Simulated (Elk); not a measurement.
**Ag: optical spectrum from first principles**

Aim: the dielectric function of Ag, and the optical constants that follow from it.

Program: Elk 11.2.3 (patched build). Level of theory: DFT, PBE, all-electron APW+lo, Dirac cores, scalar-relativistic bands, independent-particle optical response without local fields. Results are calculated unless marked as measured.

## 1. The starting structure

It takes space group Fm-3m (No. 225, cubic). Conventional cell: a = 4.085 Å, b = 4.085 Å, c = 4.085 Å, α = 90.00°, β = 90.00°, γ = 90.00°. Ag has 12 Ag at 2.89 Å nearest.

## 2. Ground state

The self-consistent density comes first; it also tells whether there is a gap, which decides the occupations and the need for a Drude term.

This step: DFT, PBE, all-electron APW+lo, Dirac cores, scalar-relativistic bands, ground state (Elk 11.2.3 (patched build)).

File elk.in:

```
tasks
  0
  120

xctype
  20

nempty
  10

lorbcnd
  .true.

rgkmax
  7.0

swidth
  0.0018375

maxscl
  100

epsengy
  1e-05

sppath
  './'

avec
  0.000000000000 3.860238041079 3.860238041079
  3.860238041079 0.000000000000 3.860238041079
  3.860238041079 3.860238041079 0.000000000000

atoms
  1
  'Ag.in'
  1
  0.000000000000 0.000000000000 0.000000000000   0.000 0.000 0.000

ngridk
  17 17 17
```

Run with:

```sh
> OMP_NUM_THREADS=4 elk
```

Numbers of over 12 decimals in the logs are rounded to 6 here.

What it wrote:

```text
┌─────────────────────────┐
│ Elk code version 11.2.3 │
└─────────────────────────┘

All units are atomic (Hartree, Bohr, etc.)

┌─────────────────────────────────────────────────┐
│ Ground-state run starting from atomic densities │
└─────────────────────────────────────────────────┘

Lattice vectors :
   0.000000000       3.860238041       3.860238041
   3.860238041       0.000000000       3.860238041
   3.860238041       3.860238041       0.000000000

Reciprocal lattice vectors :
 -0.8138339191      0.8138339191      0.8138339191
  0.8138339191     -0.8138339191      0.8138339191
  0.8138339191      0.8138339191     -0.8138339191

Unit cell volume      :    115.0461936
Brillouin zone volume :    2.156092311

Muffin-tin inner radius fraction :   0.1000000000E-01

Nuclei treated as point charges

Species : 1 (Ag)
 parameters loaded from : Ag.in
 name : silver
 nuclear charge    :   -47.00000000
 electronic charge :    47.00000000
 atomic mass :    196631.6998
 muffin-tin radius :    2.600000000
 number of radial points in muffin-tin :   1193
 inner part over the whole radius :   0.9869554211E-02
 number on inner part of muffin-tin    :    849
 approximate nuclear radius :   0.8648227117E-04
 number of mesh points to nuclear radius :    425
 atomic positions (lattice), magnetic fields (Cartesian) :
  1 :   0.00000000  0.00000000  0.00000000    0.00000000  0.00000000  0.00000000

Total number of atoms per unit cell :    1
Total muffin-tin volume :    73.62217664
 ratio of muffin-tin to unit cell volume :   0.6399357886

Spin treatment :
 spin-unpolarised

Number of Bravais lattice symmetries :   48
Number of crystal symmetries         :   48
Crystal has inversion symmetry
Real symmetric eigensolver will be used

k-point grid :     17    17    17
k-point offset :    0.000000000       0.000000000       0.000000000
k-point set is reduced with full crystal symmetry group
Total number of k-points :      165

Muffin-tin radius times maximum |G+k| :    7.000000000
 using average radius
Maximum |G+k| for APW functions       :    2.692307692
Maximum (1/2)|G+k|²                   :    3.624260355
Maximum |G| for potential and density :    12.00000000
Constant for pseudocharge density :    8
 order of it for each species :   15
 order of it for pair densities of each species (exact exchange by exxq0 0: 15) :   10
Radial integration step length :    1

G-vector grid sizes :     21    21    21
Number of G-vectors :     3383

Maximum angular momentum used for
 APW functions            :    8
 outer part of muffin-tin :    6
 inner part of muffin-tin :    2

Total nuclear charge    :   -47.00000000
Total core charge       :    28.00000000
Total valence charge    :    19.00000000
Total excess charge     :    0.000000000
Total electronic charge :    47.00000000

Effective Wigner radius, rₛ :   0.8360429629

Number of empty states         :     10
Total number of valence states :     20
Total number of core states    :     28

Conduction state local-orbitals added automatically
Third-order local-orbitals added for an l without core states : F
Total number of local-orbitals :     67

Exchange-correlation functional :     20     0     0
 Perdew-Burke-Ernzerhof, Phys. Rev. Lett. 77, 3865 (1996)
 gradient requirement :    1
 generalised gradient approximation (GGA)

Smearing type :    3
 Fermi-Dirac
Smearing width :   0.1837500000E-02
Effective electronic temperature (K) :    580.2366081

Mixing type :    3
 Broyden mixing, J. Phys. A: Math. Gen. 17, L317 (1984)

Kohn-Sham potential initialised from atomic data

┌──────────────────────────────┐
│ Self-consistent loop started │
└──────────────────────────────┘

┌─────────────────┐
│ Loop number : 1 │
└─────────────────┘

Energies :
 Fermi                       :     0.118485
 sum of occupied eigenvalues :     -3187.9091208665
 electron kinetic            :      5559.5843869260
 core electron kinetic       :      5367.1575695318
 Coulomb                     :     -10727.800304415
 Coulomb potential           :     -8555.9618444226
 nuclear-nuclear             :     -655.91553003651
 electron-nuclear            :     -11609.156514200
 Hartree                     :      1537.2717398217
 Madelung                    :     -6449.8193822038
 xc potential                :     -191.53166336987
 exchange                    :     -146.68832455979
 correlation                 :     -2.522972
 electron entropic           :    -0.81811646560204E-04
 total energy                :     -5317.4272959394

Density of states at Fermi energy :    6.796461289
 (states/Hartree/unit cell)

Estimated indirect band gap :   0.4345325840E-02
 from k-point 34 to k-point 125
Estimated direct band gap   :   0.8414136848E-01
 at k-point 125

Charges :
 core                        :    28.00000000
 valence                     :    19.00000000
 interstitial                :    1.127996893
 muffin-tins (core leakage)
  species : 1 (Ag)
   atom 1                    :    45.87200311     ( -0.3322280442E-06)
 total in muffin-tins        :    45.87200311
 total calculated charge     :    46.99944643
 total charge                :    47.00000000
 error                       :   0.5535711220E-03

┌─────────────────┐
│ Loop number : 2 │
└─────────────────┘

Energies :
 Fermi                       :     0.119233
 sum of occupied eigenvalues :     -3187.9352484491
 electron kinetic            :      5559.6500005683
 core electron kinetic       :      5367.1360541943
 Coulomb                     :     -10727.916473455
 Coulomb potential           :     -8555.8766988460
 nuclear-nuclear             :     -655.91553003651
 electron-nuclear            :     -11609.476087920
 Hartree                     :      1537.4751445021
 Madelung                    :     -6449.9781240317
 xc potential                :     -191.70855017139
 exchange                    :     -146.69653225411
 correlation                 :     -2.522999
 electron entropic           :    -0.83576847378081E-04
 total energy                :     -5317.4860876649

Density of states at Fermi energy :    6.978595663
 (states/Hartree/unit cell)

Estimated indirect band gap :   0.4459789694E-02
 from k-point 34 to k-point 125
Estimated direct band gap   :   0.8489788494E-01
 at k-point 125

Charges :
 core                        :    28.00000000
 valence                     :    19.00000000
 interstitial                :    1.125026697
 muffin-tins (core leakage)
  species : 1 (Ag)
   atom 1                    :    45.87497330     ( -0.3322312168E-06)
 total in muffin-tins        :    45.87497330
 total calculated charge     :    46.99944648
 total charge                :    47.00000000
 error                       :   0.5535202112E-03

RMS change in Kohn-Sham potential (target) :   0.1435235264     (  0.1000000000E-05)
Absolute change in total energy (target)   :   0.5879172549E-01 (  0.1000000000E-04)

[... 12 loops left out ...]

┌──────────────────┐
│ Loop number : 15 │
└──────────────────┘

Energies :
 Fermi                       :     0.237067
 sum of occupied eigenvalues :     -3184.0332398494
 electron kinetic            :      5563.3483573837
 core electron kinetic       :      5366.9166092145
 Coulomb                     :     -10731.150069869
 Coulomb potential           :     -8552.3549913720
 nuclear-nuclear             :     -655.91553003651
 electron-nuclear            :     -11619.566601813
 Hartree                     :      1544.3320619808
 Madelung                    :     -6454.9725741829
 xc potential                :     -195.02660586118
 exchange                    :     -146.97144109484
 correlation                 :     -2.523738
 electron entropic           :    -0.12577516301360E-03
 total energy                :     -5317.2970173750

Density of states at Fermi energy :    11.78544158
 (states/Hartree/unit cell)

Estimated indirect band gap :   0.1357607477E-02
 from k-point 118 to k-point 108
Estimated direct band gap   :   0.1131957350
 at k-point 56

Charges :
 core                        :    28.00000000
 valence                     :    19.00000000
 interstitial                :    1.008965890
 muffin-tins (core leakage)
  species : 1 (Ag)
   atom 1                    :    45.99103411     ( -0.3322749542E-06)
 total in muffin-tins        :    45.99103411
 total calculated charge     :    46.99944774
 total charge                :    47.00000000
 error                       :   0.5522570233E-03

RMS change in Kohn-Sham potential (target) :   0.3178361254E-07 (  0.1000000000E-05)
Absolute change in total energy (target)   :   0.9986836631E-05 (  0.1000000000E-04)

Convergence targets achieved

┌──────────────────┐
│ Loop number : 16 │
└──────────────────┘

Energies :
 Fermi                       :     0.237067
 sum of occupied eigenvalues :     -3184.0332406564
 electron kinetic            :      5563.3483565955
 core electron kinetic       :      5366.9166085043
 Coulomb                     :     -10731.150069853
 Coulomb potential           :     -8552.3549915140
 nuclear-nuclear             :     -655.91553003651
 electron-nuclear            :     -11619.566601793
 Hartree                     :      1544.3320619757
 Madelung                    :     -6454.9725740964
 xc potential                :     -195.02660573798
 exchange                    :     -146.97144109274
 correlation                 :     -2.523738
 electron entropic           :    -0.12577515172152E-03
 total energy                :     -5317.2970181430

Density of states at Fermi energy :    11.78543999
 (states/Hartree/unit cell)

Estimated indirect band gap :   0.1357607999E-02
 from k-point 118 to k-point 108
Estimated direct band gap   :   0.1131957398
 at k-point 56

Charges :
 core                        :    28.00000000
 valence                     :    19.00000000
 interstitial                :    1.008965850
 muffin-tins (core leakage)
  species : 1 (Ag)
   atom 1                    :    45.99103415     ( -0.3322750857E-06)
 total in muffin-tins        :    45.99103415
 total calculated charge     :    46.99944774
 total charge                :    47.00000000
 error                       :   0.5522570398E-03

┌──────────────────────────────┐
│ Self-consistent loop stopped │
└──────────────────────────────┘

Wrote STATE.OUT
```

Elapsed: 7.6 s, on 4 threads of AMD EPYC 9R14 (Zen 4), shared host; peak memory 0.08 GiB; 20 s of CPU time.

Read-outs, printed or worked out from the files:

| Property | Result |
| --- | --- |
| total energy | -5317 Ha |
| Fermi energy | 6.451 eV |
| DOS at the Fermi level | 0.4331 states/eV/cell |

There are states at the Fermi level within the smearing, so the occupations stay smeared and the carriers get a Drude term.

## 3. Independent particles

With the density converged, the vertical transitions are summed over the zone.

This step: DFT, PBE, all-electron APW+lo, Dirac cores, scalar-relativistic bands, independent-particle optical response without local fields (Elk 11.2.3 (patched build)).

elk.in, as its differences from that of step 2:

```diff
@@ -1,4 +1,9 @@
 tasks
-  0
-  120
+  121
+
+optcomp
+  1 1
+
+intraband
+  .true.
 
@@ -17,9 +22,7 @@
 swidth
-  0.0018375
+  0.0055124
 
-maxscl
-  100
-
-epsengy
-  1e-05
+wplot
+  400 100 0
+  0.0 0.51449
```

Run with:

```sh
> OMP_NUM_THREADS=4 elk
```

What it wrote:

```text
┌─────────────────────────────────┐
│ Elk code version 11.2.3 started │
└─────────────────────────────────┘

Info(readinput): the functional depends on the density's gradient
 muffin-tin radial points multiplied by    2.00000
 (not where nrmtscf is given)

┌────────────────────┐
│ Current task : 121 │
└────────────────────┘

Info(dielectric):
 dielectric tensor written to EPSILON_ij.OUT
 optical conductivity written to SIGMA_ij.OUT
 plasma frequency written to PLASMA_ij.OUT
 for components
  i = 1, j = 1

┌──────────────────┐
│ Elk code stopped │
└──────────────────┘
```

It took 1.8 s on 4 threads; peak memory 0.04 GiB.

This step gave:

- Drude plasma energy, first axis: 9.906 eV

Sum at mesh points, not converged in k. The Im ε, E ∥ x by photon energy; read off at these points:

| photon energy (eV) | Im ε, E ∥ x |
| --- | --- |
| 0.5 | 109 |
| 1.0 | 14.5 |
| 1.5 | 4.41 |
| 2.0 | 1.99 |
| 2.5 | 1.29 |
| 3.0 | 2.30 |
| 3.5 | 5.09 |
| 4.0 | 5.21 |
| 4.5 | 4.53 |
| 5.0 | 4.07 |
| 5.5 | 2.94 |
| 6.0 | 2.64 |
| 6.5 | 2.51 |
| 7.0 | 1.97 |
| 7.5 | 1.66 |
| 8.0 | 1.90 |
| 8.5 | 1.87 |
| 9.0 | 2.00 |
| 9.5 | 1.69 |
| 10.0 | 2.09 |
| 10.5 | 1.76 |
| 11.0 | 1.67 |
| 11.5 | 1.60 |
| 12.0 | 1.76 |
| 12.5 | 1.81 |
| 13.0 | 1.94 |
| 13.5 | 1.96 |

Values under 1 per cm are given as 1; sum at mesh points, not converged in k. The absorption coefficient, E ∥ x by photon energy:

| photon energy (eV) | absorption coefficient, E ∥ x (1/cm) |
| --- | --- |
| 0.490 | 9.6e5 |
| 1.015 | 9.7e5 |
| 1.505 | 9.4e5 |
| 1.995 | 8.8e5 |
| 2.485 | 7.8e5 |
| 3.010 | 5.4e5 |
| 3.500 | 6.1e5 |
| 3.990 | 8.2e5 |
| 4.515 | 8.6e5 |
| 5.005 | 9.1e5 |
| 5.495 | 9.0e5 |
| 5.985 | 9.5e5 |
| 6.510 | 8.5e5 |
| 7.000 | 8.2e5 |
| 7.490 | 6.7e5 |
| 8.015 | 7.3e5 |
| 8.505 | 7.7e5 |
| 8.995 | 7.7e5 |
| 9.485 | 7.7e5 |
| 10.010 | 8.6e5 |
| 10.500 | 8.1e5 |
| 10.990 | 8.5e5 |
| 11.515 | 8.0e5 |
| 12.005 | 8.6e5 |
| 12.495 | 9.2e5 |
| 12.985 | 1.0e6 |
| 13.510 | 1.1e6 |

The reflectivity at normal incidence, E ∥ x has structure finer than the step of the table below, so its rows give means over 0.5 eV, whole bins alone (the curve runs from 0.315 to 14.0 eV). Peaks (eV: height): 3.92: 47.2, 5.39: 45.1, 5.95: 41.6, 10.12: 14.9.

Sum at mesh points, not converged in k. Reflectivity at normal incidence, E ∥ x against photon energy; means over each step:

| photon energy (eV) | reflectivity at normal incidence, E ∥ x (%) |
| --- | --- |
| 1.0 | 96.8 |
| 1.5 | 96.4 |
| 2.0 | 95.4 |
| 2.5 | 91.5 |
| 3.0 | 59.4 |
| 3.5 | 37.2 |
| 4.0 | 44.2 |
| 4.5 | 42.6 |
| 5.0 | 41.0 |
| 5.5 | 40.2 |
| 6.0 | 38.7 |
| 6.5 | 30.7 |
| 7.0 | 27.5 |
| 7.5 | 18.0 |
| 8.0 | 17.0 |
| 8.5 | 15.8 |
| 9.0 | 13.9 |
| 9.5 | 12.6 |
| 10.0 | 12.9 |
| 10.5 | 11.8 |
| 11.0 | 11.8 |
| 11.5 | 9.97 |
| 12.0 | 10.3 |
| 12.5 | 10.9 |
| 13.0 | 11.8 |
| 13.5 | 13.2 |

The loss function −Im 1/ε at q → 0, E ∥ x has structure finer than the step of the table below, so its rows give means over 0.5 eV, whole bins alone (the curve runs from 0.315 to 14.0 eV). Peaks (eV: height): 3.08: 0.221, 7.49: 0.600, 8.64: 0.561, 9.55: 0.553, 11.03: 0.523.

Sum at mesh points, not converged in k. Table of loss function −Im 1/ε at q → 0, E ∥ x by energy loss; means over each step:

| energy loss (eV) | loss function −Im 1/ε at q → 0, E ∥ x |
| --- | --- |
| 1.0 | 0.00172 |
| 1.5 | 0.00305 |
| 2.0 | 0.00575 |
| 2.5 | 0.0171 |
| 3.0 | 0.149 |
| 3.5 | 0.189 |
| 4.0 | 0.151 |
| 4.5 | 0.179 |
| 5.0 | 0.199 |
| 5.5 | 0.240 |
| 6.0 | 0.291 |
| 6.5 | 0.371 |
| 7.0 | 0.471 |
| 7.5 | 0.547 |
| 8.0 | 0.487 |
| 8.5 | 0.526 |
| 9.0 | 0.475 |
| 9.5 | 0.521 |
| 10.0 | 0.443 |
| 10.5 | 0.484 |
| 11.0 | 0.495 |
| 11.5 | 0.475 |
| 12.0 | 0.423 |
| 12.5 | 0.421 |
| 13.0 | 0.413 |
| 13.5 | 0.425 |

From ε follow the optical constants at some laser and lamp lines:

| wavelength (nm) | n | k | R (%) | 1/α |
| --- | --- | --- | --- | --- |
| 1550 | 1.16 | 12.028 | 96.9 | 10 nm |
| 1064 | 0.57 | 8.150 | 96.7 | 10 nm |
| 800 | 0.34 | 5.950 | 96.4 | 11 nm |
| 633 | 0.23 | 4.469 | 95.6 | 11 nm |
| 532 | 0.20 | 3.470 | 93.9 | 12 nm |
| 365 | 1.29 | 1.675 | 35.9 | 17 nm |
| 193 | 0.96 | 1.296 | 30.4 | 12 nm |

A polished face would reflect 94 % of daylight and look faintly yellow-green (CIE x = 0.322, y = 0.345 under D65).

## 4. What came out

| Item | Value |
| --- | --- |
| Drude plasma energy, first axis | 9.91 eV |

What this shows: At this level (PBE, independent particles) Ag is a metal with a Drude plasma energy of 9.9 eV. The mesh is too coarse to trust the carriers' weight, the reflectivity or the colour to better than tens of per cent. Along x the bare Drude plasma energy is 9.9 eV; Re ε first rises through zero at 7.44 eV. A polished face would reflect 94 % of daylight and look faintly yellow-green (CIE x = 0.322, y = 0.345 under D65). The carriers' damping of 0.15 eV is typed, not computed; at 0.8 eV the carriers give 100 % of Im ε along the first axis; the rest comes from the sum over bands, which at low energy also holds close bands and the noise of the mesh. The sum runs over mesh points 0.16 Å⁻¹ apart with no interpolation, so peaks are partly noise of the mesh, and the Drude plasma energy, a sum over the Fermi surface, isn't converged.

[Machine, clock and banner lines and Python warnings are left out of the logs.]

[Logs are printed without paths, hosts, clocks, repeated set-up lines and the standing remarks that a program may print on its own settings, such as how far it seeks lower states.]

[Hosts, paths, dates, database ids (printed as entryN), source tags and the programs' standing remarks are cut or masked in the printed files.]
